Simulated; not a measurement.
# V_O (+1) in a 81-atom cell of CeO2 (Fm-3m)

How does the lattice of CeO2 (Fm-3m) respond to V_O at charge +1, and which states lie at the filling edge? The model is a cell of 81 host atoms with 1 O taken out.

Program: an electronic-structure code. Level of theory: plane-wave PAW DFT, PBEsol+U (5 eV); relaxation and single points of a defect supercell at fixed charge in a uniform background. Results are calculated unless marked as measured.

In doubt: a part-filled 4f shell, where there is one, can sit in one of many states, so energies may not be the lowest and differences between runs may mislead; derivatives with an open 4f shell can jump between states, which bears on forces and vibrations.

### Step 1. The starting structure

The cell holds 80 atoms: 27 Ce and 53 O. Its edges and angles: a = 11.485 Å, b = 11.485 Å, c = 11.485 Å, α = 60.0°, β = 60.0°, γ = 60.0°. It derives from CeO2 (space group Fm-3m). Nearest the centre at fractional (0.417, 0.417, 0.417): Ce42 at 2.34 Å, Ce48 at 2.34 Å, Ce40 at 2.34 Å, Ce66 at 2.34 Å, O30 at 2.71 Å, O12 at 2.71 Å, O6 at 2.71 Å, O33 at 2.71 Å. The cell carries charge +1.

Structure file:

```xyz
80
Lattice="0.0000 8.1214 8.1214 8.1214 0.0000 8.1214 8.1214 8.1214 0.0000" Properties=species:S:1:pos:R:3 pbc="T T T"
Ce    0.0000    0.0000    0.0000
O     1.3536    1.3536    1.3536
O     4.0607    4.0607    4.0607
Ce    2.7071    2.7071    0.0000
O     4.0607    4.0607    1.3536
O     6.7678    6.7678    4.0607
Ce    5.4143    5.4143    0.0000
O     6.7678    6.7678    1.3536
O     9.4750    9.4750    4.0607
Ce    2.7071    0.0000    2.7071
O     4.0607    1.3536    4.0607
O     6.7678    4.0607    6.7678
Ce    5.4143    2.7071    2.7071
O     6.7678    4.0607    4.0607
O     9.4750    6.7678    6.7678
Ce    8.1214    5.4143    2.7071
O     9.4750    6.7678    4.0607
O    12.1821    9.4750    6.7678
Ce    5.4143    0.0000    5.4143
O     6.7678    1.3536    6.7678
O     9.4750    4.0607    9.4750
Ce    8.1214    2.7071    5.4143
O     9.4750    4.0607    6.7678
O    12.1821    6.7678    9.4750
Ce   10.8286    5.4143    5.4143
O    12.1821    6.7678    6.7678
O    14.8893    9.4750    9.4750
Ce    0.0000    2.7071    2.7071
O     1.3536    4.0607    4.0607
O     4.0607    6.7678    6.7678
Ce    2.7071    5.4143    2.7071
O     4.0607    6.7678    4.0607
O     6.7678    9.4750    6.7678
Ce    5.4143    8.1214    2.7071
O     6.7678    9.4750    4.0607
O     9.4750   12.1821    6.7678
Ce    2.7071    2.7071    5.4143
O     4.0607    4.0607    6.7678
O     6.7678    6.7678    9.4750
Ce    5.4143    5.4143    5.4143
O     9.4750    9.4750    9.4750
Ce    8.1214    8.1214    5.4143
O     9.4750    9.4750    6.7678
O    12.1821   12.1821    9.4750
Ce    5.4143    2.7071    8.1214
O     6.7678    4.0607    9.4750
O     9.4750    6.7678   12.1821
Ce    8.1214    5.4143    8.1214
O     9.4750    6.7678    9.4750
O    12.1821    9.4750   12.1821
Ce   10.8286    8.1214    8.1214
O    12.1821    9.4750    9.4750
O    14.8893   12.1821   12.1821
Ce    0.0000    5.4143    5.4143
O     1.3536    6.7678    6.7678
O     4.0607    9.4750    9.4750
Ce    2.7071    8.1214    5.4143
O     4.0607    9.4750    6.7678
O     6.7678   12.1821    9.4750
Ce    5.4143   10.8286    5.4143
O     6.7678   12.1821    6.7678
O     9.4750   14.8893    9.4750
Ce    2.7071    5.4143    8.1214
O     4.0607    6.7678    9.4750
O     6.7678    9.4750   12.1821
Ce    5.4143    8.1214    8.1214
O     6.7678    9.4750    9.4750
O     9.4750   12.1821   12.1821
Ce    8.1214   10.8286    8.1214
O     9.4750   12.1821    9.4750
O    12.1821   14.8893   12.1821
Ce    5.4143    5.4143   10.8286
O     6.7678    6.7678   12.1821
O     9.4750    9.4750   14.8893
Ce    8.1214    8.1214   10.8286
O     9.4750    9.4750   12.1821
O    12.1821   12.1821   14.8893
Ce   10.8286   10.8286   10.8286
O    12.1821   12.1821   12.1821
O    14.8893   14.8893   14.8893
```

The host's dielectric constants go in as inputs: 6.59 for the electrons alone, 24.95 with the ions, from a response run on this crystal (DFPT, PBEsol+U) at that run's own cell.

The cell's shortest repeat is 11.5 Å.

The run is spin-polarised, with the moment locked to 1 μB.

### Step 2. Relaxing the atoms, PBEsol+U (5 eV)

Each atom starts 0.05 Å or so off its site in a random direction: a symmetric start keeps its symmetry, and would miss off-centre moves and Jahn–Teller distortions. Forces are taken at the zone centre alone. The cell holds 1 electron fewer than the neutral one, with a uniform background that keeps it neutral on the whole. The electron count is odd, so at least one spin is unpaired; this run locks the moment at 1 μB.

File qp1_M1.relax/input.yaml:

```yaml
crystal:
  lattice:
    - [0.0, 2.70713888, 2.70713888]
    - [2.70713888, 0.0, 2.70713888]
    - [2.70713888, 2.70713888, 0.0]
  atoms:
    - { symbol: Ce, position: [0.0, 0.0, 0.0] }
    - { symbol: O, position: [0.25, 0.25, 0.25] }
    - { symbol: O, position: [0.75, 0.75, 0.75] }
  supercell: [3, 3, 3]
  defects: [{ vacancy: 40 }]
total_charge: 1
basis:
  ecutwfc: 420
  xc_grid: 2
hamiltonian:
  xc: pbesol
  hubbard:
    sites: [{ species: Ce, l: f, u_eff: 5.0 }]
    projectors: ortho-atomic
  pseudopotentials: { kind: paw, paw: { folder: soft_1 }, xc_functional: pbe }
kpoints:
  mp_grid: { grid: [1, 1, 1] }
magnetization:
  spin_polarized: true
  initial_magnetization: 1
  spin_locking: { lock_magnetization: hard }
scf:
  occupations: { method: fixed }
  max_iter: 60
output:
  forces: true
  charged_corrections:
    epsilon: 6.59
    static_epsilon: 24.95
    defect_position: [0.416667, 0.416667, 0.416667]
relax:
  f_tol: 0.02
  max_steps: 60
  random_displacement: { amplitude: 0.05, seed: 7821 }
checkpoint:
  write: "../qp1_M1.relax.run"
  compress: false
  write_wavefunctions: true
  write_every: 100000
```

Started as:

```console
$ dft run input.yaml --threads 8 --pin off --max-ram 17899MiB --backend cpu --events-out ev --progress --plain --runs-dir out
```

Numbers of over 12 decimals in the logs are rounded to 6 here.

Output:

```text
[... repeated set-up lines and file paths are left out, and long positions are rounded to six places ...]
Engine: dft, aarch64-unknown-linux-gnu
Pseudopotentials: kind: paw
Pseudopotential: Ce, paw, valence charge 12, recommended cutoff 420 eV (normal), soft_1/Ce.paw
Pseudopotential: O, paw, valence charge 6, recommended cutoff 420 eV (normal), soft_1/O.paw
Functional definition: PBEsol
  exchange = pbesol_x
  correlation = pbesol_c
Crystal: 80 atoms, lattice volume = 1071.335 Å³
Basis set: ecut = 420 eV, 20875 PW (Γ), exchange–correlation on 160×160×160 points (8 copies of the dense FFT grid, shifted against one another)
Bands: 401, of which v1, the nominal top of the filled ones, is band 321 counted from 1 (320 counted from 0)
Symmetry: 1 space group operations
k-points: 1
Non-local potential: Ce, projectors of the file, l = 0: 3, l = 1: 2, l = 2: 2, l = 3: 3
Non-local potential: O, projectors of the file, l = 0: 2, l = 1: 2, l = 2: 1
PAW form: soft (Blöchl's): semilocal exchange-correlation on the pseudo side does not see the compensation charge
PAW frozen core: Ce, regenerated for the run's functional, and the local potential with it (the file was generated under x = pbe(κ = 0.804, μ = 0.219515), c = pbe(β = 0.066725))
PAW frozen core: O, regenerated for the run's functional, and the local potential with it (the file was generated under x = pbe(κ = 0.804, μ = 0.219515), c = pbe(β = 0.066725))
PAW one-centre angular grid: Ce, 590 points (default); XC on 64 Gauss nodes
PAW one-centre angular grid: O, 110 points (default); XC on 64 Gauss nodes
Initial density: superposition of atomic densities (chi_scale 0.1, normalization cell, long waves kept (reshape's long-wave potential 0.23 eV rms))
Starting moments: Σ|m| = 1 μB on 80 of 80 sites
Initial wavefunctions: pseudopotential atomic-orbital guess
Functional: x = pbesol(κ = 0.804, μ = 0.123457), c = pbesol(β = 0.046)
SCF iter   1: F=—  HF=-204931.601584 eV  |F-HF|=—  |Δ(HF+E_count)|=         —  Δρ=3.92e-2 (↑3.85e-2 ↓3.92e-2)  dr2=4.82e1  dr2_m=6.97e-2  M=1.000 μB ∫|m|=1.065 μB  β_m=0.30  ethr=3.10e-3  ⟨swp⟩=4.0  Hψ=2820  notcnv=0  defer=136
preconditioner: auto → Resta (q_TF=auto, 2.504 Å⁻¹)  ε∞=6.3  [insulator: Δε(μ)=0.960 eV  Ē_g=11.888 eV  n_scr=282 (ndim 8)  ℏωp=27.5 eV  f_vac=0.000  ε∞_Penn≈6.3]
spin=Collinear: Resta preconditioning applied to the charge; magnetization (m = ρ↑ − ρ↓) channel mixes plain (no charge-response kernel on spin).
SCF iter   2: F=—  HF=-204922.532717 eV  |F-HF|=—  |Δ(HF+E_count)|=    9.07e0  Δρ=2.39e-2 (↑2.38e-2 ↓2.39e-2)  dr2=1.42e1  dr2_m=7.05e-2  M=1.000 μB ∫|m|=1.204 μB  β_m=0.42  ethr=3.10e-3  ⟨swp⟩=6.0  Hψ=1564  notcnv=0  defer=142
SCF iter   3: F=—  HF=-204920.650503 eV  |F-HF|=—  |Δ(HF+E_count)|=    1.88e0  Δρ=1.06e-2 (↑9.82e-3 ↓1.06e-2)  dr2=4.26e0  dr2_m=2.76e-2  M=1.000 μB ∫|m|=1.480 μB  β_m=0.59  ethr=2.21e-3  ⟨swp⟩=8.5  Hψ=1865  notcnv=0  defer=154
SCF iter   4: F=—  HF=-204920.686335 eV  |F-HF|=—  |Δ(HF+E_count)|=   3.58e-2  Δρ=8.27e-3 (↑8.27e-3 ↓4.84e-3)  dr2=2.37e0  dr2_m=7.91e-2  M=1.000 μB ∫|m|=1.587 μB  β_m=0.61  ethr=6.64e-4  ⟨swp⟩=6.5  Hψ=1208  notcnv=0  defer=156
SCF iter   5: F=—  HF=-204920.584356 eV  |F-HF|=—  |Δ(HF+E_count)|=   1.02e-1  Δρ=5.11e-3 (↑5.11e-3 ↓3.02e-3)  dr2=9.98e-1  dr2_m=2.77e-2  M=1.000 μB ∫|m|=1.527 μB  β_m=0.56  ethr=3.70e-4  ⟨swp⟩=9.0  Hψ=1945  notcnv=0  defer=156
SCF iter   6: F=—  HF=-204920.560092 eV  |F-HF|=—  |Δ(HF+E_count)|=   2.43e-2  Δρ=3.63e-3 (↑3.63e-3 ↓1.95e-3)  dr2=4.31e-1  dr2_m=1.82e-2  M=1.000 μB ∫|m|=1.578 μB  β_m=0.45  ethr=1.56e-4  ⟨swp⟩=5.5  Hψ=1553  notcnv=0  defer=159
SCF iter   7: F=—  HF=-204920.541924 eV  |F-HF|=—  |Δ(HF+E_count)|=   1.82e-2  Δρ=1.33e-3 (↑1.33e-3 ↓9.25e-4)  dr2=4.68e-2  dr2_m=3.68e-3  M=1.000 μB ∫|m|=1.649 μB  β_m=0.71  ethr=6.72e-5  ⟨swp⟩=6.0  Hψ=943  notcnv=0  defer=159
SCF iter   8: F=—  HF=-204920.578228 eV  |F-HF|=—  |Δ(HF+E_count)|=   3.63e-2  Δρ=2.27e-3 (↑2.27e-3 ↓6.69e-4)  dr2=1.22e-1  dr2_m=9.75e-3  M=1.000 μB ∫|m|=1.686 μB  β_m=0.58  ethr=7.29e-6  ⟨swp⟩=6.5  Hψ=1545  notcnv=0  defer=159  recentre
SCF iter   9: F=—  HF=-204920.585630 eV  |F-HF|=—  |Δ(HF+E_count)|=   7.40e-3  Δρ=1.19e-3 (↑1.19e-3 ↓3.91e-4)  dr2=2.68e-2  dr2_m=3.22e-3  M=1.000 μB ∫|m|=1.737 μB  β_m=0.62  ethr=7.29e-6  ⟨swp⟩=8.0  Hψ=1428  notcnv=0  defer=158
SCF iter  10: F=—  HF=-204920.588708 eV  |F-HF|=—  |Δ(HF+E_count)|=   3.08e-3  Δρ=7.79e-4 (↑7.79e-4 ↓1.80e-4)  dr2=1.03e-2  dr2_m=1.45e-3  M=1.000 μB ∫|m|=1.776 μB  β_m=0.81  ethr=4.18e-6  ⟨swp⟩=7.0  Hψ=1158  notcnv=0  defer=158
SCF iter  11: F=—  HF=-204920.590988 eV  |F-HF|=—  |Δ(HF+E_count)|=   2.28e-3  Δρ=5.67e-4 (↑5.67e-4 ↓2.35e-4)  dr2=7.05e-3  dr2_m=6.78e-4  M=1.000 μB ∫|m|=1.786 μB  β_m=0.82  ethr=1.61e-6  ⟨swp⟩=8.0  Hψ=1313  notcnv=0  defer=157
SCF iter  12: F=—  HF=-204920.593825 eV  |F-HF|=—  |Δ(HF+E_count)|=   2.84e-3  Δρ=3.72e-4 (↑3.72e-4 ↓1.82e-4)  dr2=3.36e-3  dr2_m=2.78e-4  M=1.000 μB ∫|m|=1.797 μB  β_m=0.78  ethr=1.10e-6  ⟨swp⟩=5.5  Hψ=1479  notcnv=0  defer=158
SCF iter  13: F=—  HF=-204920.594214 eV  |F-HF|=—  |Δ(HF+E_count)|=   3.89e-4  Δρ=2.70e-4 (↑2.70e-4 ↓1.34e-4)  dr2=1.92e-3  dr2_m=1.06e-4  M=1.000 μB ∫|m|=1.797 μB  β_m=0.67  ethr=5.25e-7  ⟨swp⟩=7.0  Hψ=1523  notcnv=0  defer=157
SCF iter  14: F=—  HF=-204920.594271 eV  |F-HF|=—  |Δ(HF+E_count)|=   5.73e-5  Δρ=9.34e-5 (↑9.34e-5 ↓6.90e-5)  dr2=2.71e-4  dr2_m=1.66e-5  M=1.000 μB ∫|m|=1.796 μB  β_m=0.65  ethr=3.00e-7  ⟨swp⟩=4.5  Hψ=1492  notcnv=0  defer=159
SCF iter  15: F=—  HF=-204920.594331 eV  |F-HF|=—  |Δ(HF+E_count)|=   5.97e-5  Δρ=7.52e-5 (↑7.52e-5 ↓3.47e-5)  dr2=1.03e-4  dr2_m=1.39e-5  M=1.000 μB ∫|m|=1.793 μB  β_m=0.75  ethr=4.23e-8  ⟨swp⟩=5.0  Hψ=1506  notcnv=0  defer=157
SCF iter  16: F=—  HF=-204920.594382 eV  |F-HF|=—  |Δ(HF+E_count)|=   5.13e-5  Δρ=5.38e-5 (↑5.38e-5 ↓2.70e-5)  dr2=6.72e-5  dr2_m=4.36e-6  M=1.000 μB ∫|m|=1.787 μB  β_m=0.75  ethr=1.61e-8  ⟨swp⟩=4.0  Hψ=1455  notcnv=0  defer=157
SCF iter  17: F=—  HF=-204920.594379 eV  |F-HF|=—  |Δ(HF+E_count)|=   3.72e-6  Δρ=2.66e-5 (↑2.66e-5 ↓2.30e-5)  dr2=2.67e-5  dr2_m=1.28e-6  M=1.000 μB ∫|m|=1.786 μB  β_m=0.69  ethr=1.05e-8  ⟨swp⟩=3.0  Hψ=1566  notcnv=0  defer=157
SCF iter  18: F=—  HF=-204920.594393 eV  |F-HF|=—  |Δ(HF+E_count)|=   1.39e-5  Δρ=4.33e-5 (↑4.33e-5 ↓1.23e-5)  dr2=3.86e-5  dr2_m=4.10e-6  M=1.000 μB ∫|m|=1.785 μB  β_m=0.65  ethr=4.17e-9  ⟨swp⟩=3.0  Hψ=1412  notcnv=0  defer=157
iter 19 did not close the SCF: its close was put off for a magnetic moment that had not settled (scf_convergence_deferred on its scf_iter line)
[...]
SCF iter  10: F=—  HF=-204923.175367 eV  |F-HF|=—  |Δ(HF+E_count)|=   4.41e-7  Δρ=1.22e-5 (↑1.22e-5 ↓3.53e-6)  dr2=3.04e-6  dr2_m=3.26e-7  M=1.000 μB ∫|m|=1.570 μB  β_m=0.77  ethr=1.33e-10  ⟨swp⟩=3.5  Hψ=1494  notcnv=0  defer=147  recentre
SCF iter  11: F=—  HF=-204923.175368 eV  |F-HF|=—  |Δ(HF+E_count)|=   3.41e-7  Δρ=1.70e-5 (↑1.70e-5 ↓2.21e-6)  dr2=5.60e-6  dr2_m=6.69e-7  M=1.000 μB ∫|m|=1.570 μB  β_m=0.89  ethr=1.33e-10  ⟨swp⟩=3.5  Hψ=1311  notcnv=0  defer=147
SCF iter  12: F=—  HF=-204923.175368 eV  |F-HF|=—  |Δ(HF+E_count)|=   2.92e-7  Δρ=5.84e-6 (↑5.84e-6 ↓5.53e-6)  dr2=1.42e-6  dr2_m=5.24e-9  M=1.000 μB ∫|m|=1.570 μB  β_m=0.64  ethr=1.33e-10  ⟨swp⟩=4.0  Hψ=1506  notcnv=0  defer=147
SCF iter  13: F=—  HF=-204923.175368 eV  |F-HF|=—  |Δ(HF+E_count)|=   1.96e-7  Δρ=4.39e-6 (↑4.39e-6 ↓1.60e-6)  dr2=3.48e-7  dr2_m=4.02e-8  M=1.000 μB ∫|m|=1.570 μB  β_m=0.61  ethr=1.33e-10  ⟨swp⟩=4.5  Hψ=1510  notcnv=0  defer=147
SCF iter  14: F=—  HF=-204923.175368 eV  |F-HF|=—  |Δ(HF+E_count)|=   4.43e-8  Δρ=3.56e-6 (↑3.56e-6 ↓8.49e-7)  dr2=1.80e-7  dr2_m=3.55e-8  M=1.000 μB ∫|m|=1.570 μB  β_m=0.80  ethr=5.44e-11  ⟨swp⟩=3.5  Hψ=1198  notcnv=0  defer=147
SCF iter  15: F=—  HF=-204923.175368 eV  |F-HF|=—  |Δ(HF+E_count)|=   7.17e-8  Δρ=3.78e-6 (↑3.78e-6 ↓7.79e-7)  dr2=2.62e-7  dr2_m=3.28e-8  M=1.000 μB ∫|m|=1.570 μB  β_m=0.90  ethr=1.56e-11  ⟨swp⟩=6.0  Hψ=2307  notcnv=0
SCF iter  16: F=—  HF=-204923.175368 eV  |F-HF|=—  |Δ(HF+E_count)|=   2.96e-8  Δρ=1.98e-6 (↑1.98e-6 ↓1.15e-6)  dr2=1.11e-7  dr2_m=6.29e-9  M=1.000 μB ∫|m|=1.570 μB  β_m=0.72  ethr=2.81e-11  ⟨swp⟩=4.0  Hψ=1350  notcnv=0  defer=147
iter 17 did not close the SCF: its close was put off for a magnetic moment that had not settled (scf_convergence_deferred on its scf_iter line)
SCF iter  17: F=-204923.175368 eV  HF=-204923.175368 eV  |F-HF|=6.28e-8  |Δ(HF+E_count)|=  2.33e-10  Δρ=1.44e-6 (↑1.44e-6 ↓1.01e-6)  dr2=6.89e-8  dr2_m=1.98e-9  M=1.000 μB ∫|m|=1.570 μB  β_m=0.55  ethr=1.56e-11  ⟨swp⟩=5.5  Hψ=2294  notcnv=0
SCF iter  18: F=-204923.175368 eV  HF=-204923.175368 eV  |F-HF|=2.44e-9  |Δ(HF+E_count)|=   3.35e-9  Δρ=4.18e-7 (↑4.18e-7 ↓2.65e-7)  dr2=4.05e-9  dr2_m=2.47e-10  M=1.000 μB ∫|m|=1.570 μB  ethr=1.07e-11  ⟨swp⟩=3.0  Hψ=2322  notcnv=0
SCF 6 converged in 18 iterations: F = -204923.175368 eV  dr2 = 4.05e-9
relax step   6: F+E_penalty+E_count = -204923.17536829 eV  Δ(F+E_penalty+E_count) = -1.681e-3 eV  max|allowed force component| = 1.584e-2 eV/Å  Δτ_max = 0.0039 Å  (18 SCF iters, accepted)
NSCF: frozen V_eff on 1 k-points
the band table was solved once a step of the walk had ended and its energy, with any forces and stress, was formed, with the checks that follow a solve (3159 applications of the Hamiltonian). They found nothing against the state; [...]
SCF converged after 18 iterations
Stability checked in part: among states of this total moment the steps that led to this state did not find it unstable. No probe was made; neither looks for a lower state of another moment (fixed_total_moment; see scf.lower_state_search)
Magnetization: 1.0000 μB (321.0000 up, 320.0000 down)
Absolute magnetization: 1.5583 μB (∫|ρ↑−ρ↓|, with the PAW one-centre terms)
Spin contamination: 0.0668 ħ² per cell (⟨S²⟩ above its minimum at these occupations)
Per-site moments (μB) at R_I (Å): [(0.000282009, 0.959174), (-8.226462858697536e-5, 0.959174), (-0.010365, 0.928493), [... 77 left out ...]
Free energy (F): -204923.175368 eV
Harris-Foulkes:  -204923.175368 eV  (|F-HF|=2.44e-9)
Internal energy: -204923.175368 eV  (E = F + TS)
E sigma→0 (E₀):  -204923.175368 eV
Fermi energy:    12.431777 (↑ 12.431777, ↓ 10.746179) eV
--- Per-component energies (eV) ---
  E_band       = 402.307081
  E_kinetic    = 15518.603988
  E_local      = -24957.463027  (includes V_loc(G=0)·N_el)
  E_nonlocal   = 5209.589259
  E_hartree    = 9287.687567
  E_xc         = -7818.599621
  E_vxc        = -9619.145456  (∫ρ·V_xc dr)
  E_hubbard    = 46.536341  (on-site DFT+U / exact-exchange correction)
  E_vhub       = 41.102294  (the Hubbard potential's part of the band-sum identity)
  E_paw        = -156221.973157  (= ΣΔE_a)
  E_vpaw       = -4365.794747  (= ΣTr[D̂ρ^β])
  E_aug_tail   = 0.040510  (compensation charges beyond the density's cutoff)
  E_ewald      = -45995.565428
  E_core_change = 7.968199  (= ΣΔE_core)
  E_smearing   = -0.000000  (= −TS)
  E_closure    = 0.000000  (closes the sum)
  E_deformation_potential = 22.065662  (in the stress; not in F)
  Σ components = -204923.175368   (vs F -204923.175368, Δ=0.00e0)
--- Forces (eV/Å), atoms counted from 1 ---
  atom   1  Ce     0.00633023     0.00216014     0.01229309
  atom   2  O     -0.00214750    -0.00783431    -0.00334655
  [... 3 atoms left out ...]
  atom   6  O      0.00062896    -0.00440677     0.00072214
  [... 5 atoms left out ...]
  atom  12  O      0.00312302    -0.00150216    -0.00263133
  [... 2 atoms left out ...]
  atom  15  O      0.00806299    -0.01584355    -0.00229390
  [... 14 atoms left out ...]
  atom  30  O      0.00307597    -0.01012983    -0.00458620
  [... 2 atoms left out ...]
  atom  33  O     -0.00550690     0.00959459     0.01056212
  [... 5 atoms left out ...]
  atom  39  O     -0.00643207    -0.00624980    -0.00674729
  atom  40  Ce    -0.01028441     0.01377418     0.00944287
  [... 1 atom left out ...]
  atom  42  Ce    -0.00586900    -0.00646212     0.01259073
  [... 5 atoms left out ...]
  atom  48  Ce    -0.00400649     0.00855511    -0.00486135
  [... 17 atoms left out ...]
  atom  66  Ce     0.00414737    -0.00190324    -0.00599360
  [... 14 atoms left out ...]
  max |Σ_I F_I| component: 8.48e-6 eV/Å
--- Charged-cell corrections in eV (Makov–Payne, q = +1.000 e, ε = 24.950) ---
  F (periodic)     = -204923.175368  (uncorrected; the corrections below are reported, never added to it)
  E_corr1          = +0.081455  (monopole, q²α_M/2εL)
  F Makov-Payne    = -204923.093914  (F + E_corr1; no measured alignment; for a localised charge, not one spread in a band: unchecked)
  no potential alignment in this run, which stands beside a crystal: run the host's input off dft write-host-input, and read the two finished runs by dft place-levels (neither reads a slab, a wire or a sheet, whose cell leaves a vacuum)
--- Band table (eV) ---
  k-point 0 ↑: bands = ["-22.6209", "-22.5011", "-22.4960", "-22.4951", [... 393 left out ...] "13.5330", "13.5336", "13.5339", "13.5345"]
  k-point 0 ↓: bands = ["-22.6185", "-22.5005", "-22.4953", "-22.4921", [... 393 left out ...] "13.5361", "13.5371", "13.5373", "13.5437"]
Occupation matrices written to <dir>
--- The result so far, ahead of a search for a lower minimum behind the relaxation; the run's own can be another ---
--- Relaxed structure (6 steps of the walk, 5 accepted, 0 SCFs on fresh bases) ---
  F+E_penalty+E_count = -204923.17536829 eV   max|allowed force component| = 1.584e-2 eV/Å
  atoms:
    - { symbol: Ce, position: [0.000449, 2.4372830900521608e-5, 0.000354] }
    - { symbol: O, position: [0.083147, 0.082644, 0.082991] }
    [... 3 atoms left out ...]
    - { symbol: O, position: [0.260663, 0.260223, 0.575887] }
    [... 5 atoms left out ...]
    - { symbol: O, position: [0.258172, 0.575165, 0.257765] }
    [... 2 atoms left out ...]
    - { symbol: O, position: [0.260916, 0.569347, 0.576093] }
    [... 14 atoms left out ...]
    - { symbol: O, position: [0.576067, 0.260282, 0.260528] }
    [... 2 atoms left out ...]
    - { symbol: O, position: [0.569559, 0.263648, 0.569561] }
    [... 5 atoms left out ...]
    - { symbol: O, position: [0.576452, 0.569785, 0.260319] }
    - { symbol: Ce, position: [0.328484, 0.329542, 0.328447] }
    [... 1 atom left out ...]
    - { symbol: Ce, position: [0.327653, 0.328417, 0.681900] }
    [... 5 atoms left out ...]
    - { symbol: Ce, position: [0.328671, 0.680039, 0.328394] }
    [... 17 atoms left out ...]
    - { symbol: Ce, position: [0.681952, 0.328583, 0.327458] }
    [... 94 atoms left out ...]
```

Run time: 8.1 min. Hardware: 8 threads of Arm Neoverse N1, shared host; peak memory 2.8 GiB; 62 min of CPU time.

The steps of the relaxation:

| step | energy less that of the first step (eV) | largest force component (eV/Å) |
| --- | --- | --- |
| 1 | 0.0000 | 2.3831 |
| 2 | -2.0511 | 0.8299 |
| 3 | -2.5570 | 0.1836 |
| 4 | -2.5328 | 0.3729 |
| 5 | -2.5793 | 0.0535 |
| 6 | -2.5810 | 0.0158 |

Relaxation step 4 was tried and not accepted.

The atoms that moved most (Å, from the sites as typed, ahead of the random displacement, the mean shift of all atoms taken out):

| atom | dx | dy | dz | length |
| --- | --- | --- | --- | --- |
| O33 | 0.001 | -0.226 | -0.001 | 0.226 |
| O15 | -0.171 | 0.028 | -0.025 | 0.175 |
| O30 | 0.171 | 0.024 | 0.025 | 0.174 |
| O6 | 0.024 | 0.024 | 0.170 | 0.173 |
| O39 | -0.025 | 0.026 | -0.166 | 0.170 |
| Ce42 | 0.085 | 0.075 | -0.086 | 0.143 |
| Ce66 | -0.085 | 0.074 | 0.086 | 0.142 |
| Ce48 | 0.070 | -0.080 | 0.071 | 0.128 |

The largest force component ends at 0.0158 eV/Å, within the tolerance of 0.02 eV/Å. The energy fell by 2.58 eV, counted from the randomly displaced start.

The atoms nearest to the centre after the run:

| atom | distance (Å) |
| --- | --- |
| Ce48 | 2.470 |
| Ce40 | 2.471 |
| O33 | 2.483 |
| Ce42 | 2.487 |
| Ce66 | 2.488 |
| O15 | 2.535 |
| O6 | 2.538 |
| O30 | 2.538 |
| O39 | 2.542 |
| O12 | 2.578 |

(Continued in part 2 of 2.)

[Logs are printed without paths, hosts, clocks, repeated set-up lines and the standing remarks that a program may print on its own settings, such as how far it seeks lower states.]

[Hosts, paths, dates, database ids (printed as entryN), source tags and the programs' standing remarks are cut or masked in the printed files.]

[A defect's name tells the site on which it was built; relaxed atoms can leave that site.]

[For some hosts the program warned that the k-mesh of the response run may be too coarse for force constants and the static dielectric constant; such warnings are not shown here.]
